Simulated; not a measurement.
# Moving the knobs of a GW run on Cs2CoAgF6 (Fm-3m)

Aim: change settings of a G0W0 run on Cs2CoAgF6 (Fm-3m) and see what moves.

Program: an electronic-structure code. Level of theory: G0W0 on PBE, plane waves, PAW; PAW set soft_1. Results are calculated unless marked as measured.

This is a report of a sequence of runs, with most program output left out.

In doubt: one-shot GW on d or f shells is unsure, so the values of those runs are not to be relied on.

**1. Set-up**

It takes space group Fm-3m (No. 225, cubic). Conventional cell: a = 8.946 Å, b = 8.946 Å, c = 8.946 Å, α = 90.00°, β = 90.00°, γ = 90.00°. Nearest to Cs lie 12 F at 3.18 Å. Nearest to Co lie 6 F at 1.90 Å. Ag has 6 F at 2.57 Å nearest. F has 1 Co at 1.90 Å and 1 Ag at 2.57 Å and 4 Cs at 3.18 Å nearest. Farther neighbours and most contacts between anions are not listed.

As a file:

```cif
data_structure
_symmetry_space_group_name_H-M 'P 1'
_symmetry_Int_Tables_number 1
_cell_length_a 6.3257
_cell_length_b 6.3257
_cell_length_c 6.3257
_cell_angle_alpha 60.000
_cell_angle_beta 60.000
_cell_angle_gamma 60.000
_cell_volume 178.99
loop_
_atom_site_label
_atom_site_type_symbol
_atom_site_fract_x
_atom_site_fract_y
_atom_site_fract_z
_atom_site_occupancy
Cs1 Cs 0.25000 0.25000 0.25000 1
Cs2 Cs 0.75000 0.75000 0.75000 1
Co3 Co 0.00000 0.00000 0.00000 1
Ag4 Ag 0.50000 0.50000 0.50000 1
F5 F 0.21275 0.21275 0.78725 1
F6 F 0.21275 0.78725 0.78725 1
F7 F 0.78725 0.78725 0.21275 1
F8 F 0.21275 0.78725 0.21275 1
F9 F 0.78725 0.21275 0.78725 1
F10 F 0.78725 0.21275 0.21275 1
```

The cell is the Materials Project's (PBE, PBE+U or r2SCAN) relaxed one; the ions were relaxed with PBE or PBE+U in the database cell. Spin-orbit coupling is left out unless a step names it.

**2. The base run: 2×2×2 mesh, 456 empty bands, screening to 108 eV, PAW set soft_1 files**

G0W0 replaces the xc potential by the self-energy, built once from these orbitals. Only a window of levels is corrected, while the sums run over the empty bands that the input names. This step takes PAW set soft_1 files.

The input, input.yaml:

```yaml
crystal:
  lattice:
    - [0.0, 4.4729692616, 4.4729692616]
    - [4.4729692616, 0.0, 4.4729692616]
    - [4.4729692616, 4.4729692616, 0.0]
  atoms:
    - { symbol: Cs, position: [0.25, 0.25, 0.25] }
    - { symbol: Cs, position: [0.75, 0.75, 0.75] }
    - { symbol: Co, position: [0.0, 0.0, 0.0] }
    - { symbol: Ag, position: [0.5, 0.5, 0.5] }
    - { symbol: F, position: [0.212751416, 0.212751416, 0.787248584] }
    - { symbol: F, position: [0.212751416, 0.787248584, 0.787248584] }
    - { symbol: F, position: [0.787248584, 0.787248584, 0.212751416] }
    - { symbol: F, position: [0.212751416, 0.787248584, 0.212751416] }
    - { symbol: F, position: [0.787248584, 0.212751416, 0.787248584] }
    - { symbol: F, position: [0.787248584, 0.212751416, 0.212751416] }
kpoints:
  mp_grid: { grid: [2, 2, 2] }
hamiltonian:
  xc: pbe
  pseudopotentials: { kind: paw, paw: { folder: soft_1 } }
scf:
  occupations: { method: fixed }
gw:
  n_empty_bands: 456
  ecut_chi: 108
  qp_bands: [v3, c3]
  qp_kpoints: band_edges
  screening: { model: contour_deformation }
```

On the command line:

```sh
$ dft run input.yaml --threads 2 --pin off --max-ram 92160MiB --backend cuda --events-out ev --progress --plain --runs-dir out --devices 1 --max-vram 13GiB
```

Wall time 11 s (1 × NVIDIA H100 80GB HBM3 (shared by 6 runs) with 2 threads of AMD EPYC 7R13 (Zen 3), shared host); peak memory 1.3 GiB.

This step gave:

```yaml
bands_summed: 504
rpa_eps_infinity_on_this_mesh_eigenvalues: 3.177, 3.177, 3.177
plane_waves_in_the_screening_matrix: 459
q_points_in_the_mesh: 8
g0w0_gap_on_the_mesh: 3.083 eV
k_of_the_valence_top: 0, 0, 0
k_of_the_conduction_bottom: 0, -0.5, -0.5
starting_gap_on_the_mesh: 0.8413 eV
z_at_the_valence_top: 0.6431
z_at_the_conduction_bottom: 0.6999
least_direct_g0w0_gap_on_the_computed_points: 3.085 eV
```

The gap on the mesh goes from 0.84 eV to 3.08 eV, a correction of +2.24 eV. The program marks an edge row as in doubt. Between the two edge states, bare exchange in place of the xc potential would open the gap by 16.98 eV, and correlation takes back 14.74 eV.

**3. Variant: no symmetry**

Edit input.yaml of step 2 so:

```diff
@@ -16,2 +16,3 @@
     - { symbol: F, position: [0.787248584, 0.212751416, 0.212751416] }
+  symmetry: { detect: false }
 kpoints:
@@ -24,4 +25,4 @@
 gw:
-  n_empty_bands: 456
-  ecut_chi: 108
+  n_empty_bands: 188
+  ecut_chi: 60
   qp_bands: [v3, c3]
```

It took 14 s on 1 × NVIDIA H100 80GB HBM3 (shared by 6 runs) with 2 threads; peak memory 1.2 GiB; 10 s of CPU time.

The G0W0 gap on the mesh is 3.690 eV.

Against the base:

```tsv
setting	base	variant
empty bands	456	188
screening cutoff (eV)	108	60
symmetry detection	-	false
```

```tsv
quantity	variant	base
starting gap on the mesh	0.841	0.841
G0W0 gap on the mesh	3.690	3.083
least direct G0W0 gap on the computed points	3.702	3.085
Z at the valence top	0.656	0.643
Z at the conduction bottom	0.707	0.700
```

**4. Variant: fewer bands**

Edit input.yaml of step 3 so:

```diff
@@ -16,3 +16,2 @@
     - { symbol: F, position: [0.787248584, 0.212751416, 0.212751416] }
-  symmetry: { detect: false }
 kpoints:
@@ -25,4 +24,4 @@
 gw:
-  n_empty_bands: 188
-  ecut_chi: 60
+  n_empty_bands: 203
+  ecut_chi: 140
   qp_bands: [v3, c3]
```

Wall time 9.3 s (1 × NVIDIA H100 80GB HBM3 (shared by 6 runs) with 2 threads); peak memory 1.3 GiB.

Against the base:

```tsv
setting	base	variant
empty bands	456	203
screening cutoff (eV)	108	140
```

```tsv
quantity	variant	base
starting gap on the mesh	0.841	0.841
G0W0 gap on the mesh	2.958	3.083
least direct G0W0 gap on the computed points	2.961	3.085
Z at the valence top	0.633	0.643
Z at the conduction bottom	0.693	0.700
```

**5. Summary of results**

* base: 3.08 eV, 11 s
* no symmetry: 3.69 eV, 14 s
* fewer bands: 2.96 eV, 9.3 s

In words: No symmetry: the gap moves by +0.61 eV. The variant differs from the base in empty bands, screening cutoff and symmetry detection together, so the change can't be laid to one of them. Symmetry itself changes the cost, not the physics. Fewer bands: the gap moves by −0.12 eV; such settings are too crude to quote. The variant differs from the base in empty bands and screening cutoff together, so the change can't be laid to one of them. All runs here use a coarse mesh and modest cutoffs; they test settings and are not final values. The 2×2×2 mesh is coarse for this cell (its supercell is 13 Å along the shortest edge). The RPA ε∞ on it, from the PBE start, is 3.18; such meshes misread the long-range screening, most where the gap is narrow. The runs have no spin polarisation. For a closed low-spin shell that is the natural state; where a d or f shell is open it is a constraint, and the gap is then not the crystal's own. A d shell, filled or nearly so, lies near the gap. One-shot GW converges very slowly in bands there, not always from below, and on a semilocal start the gap tends to come out low; starts rich in exact exchange can overshoot instead. With d states at the gap, one-shot GW leans hard on its start. The many-body steps are scalar-relativistic: spin-orbit coupling is not in them. The program marks a band-edge row as in doubt, so the gap is less sure than its digits.

[Paths, hosts, dates, memory and timing lines, banners, echoed tables and standing remarks are left out of the program output.]

[Logs are printed without paths, hosts, clocks, repeated set-up lines and the standing remarks that a program may print on its own settings, such as how far it seeks lower states.]

[Runs of the session that timed out or met a known fault of the program may be left out.]

[Cells called generated may have been cut or substituted from an entry of the Crystallography Open Database or the Materials Project.]

[Hosts, paths, dates, database ids (printed as entryN), source tags and the programs' standing remarks are cut or masked in the printed files.]
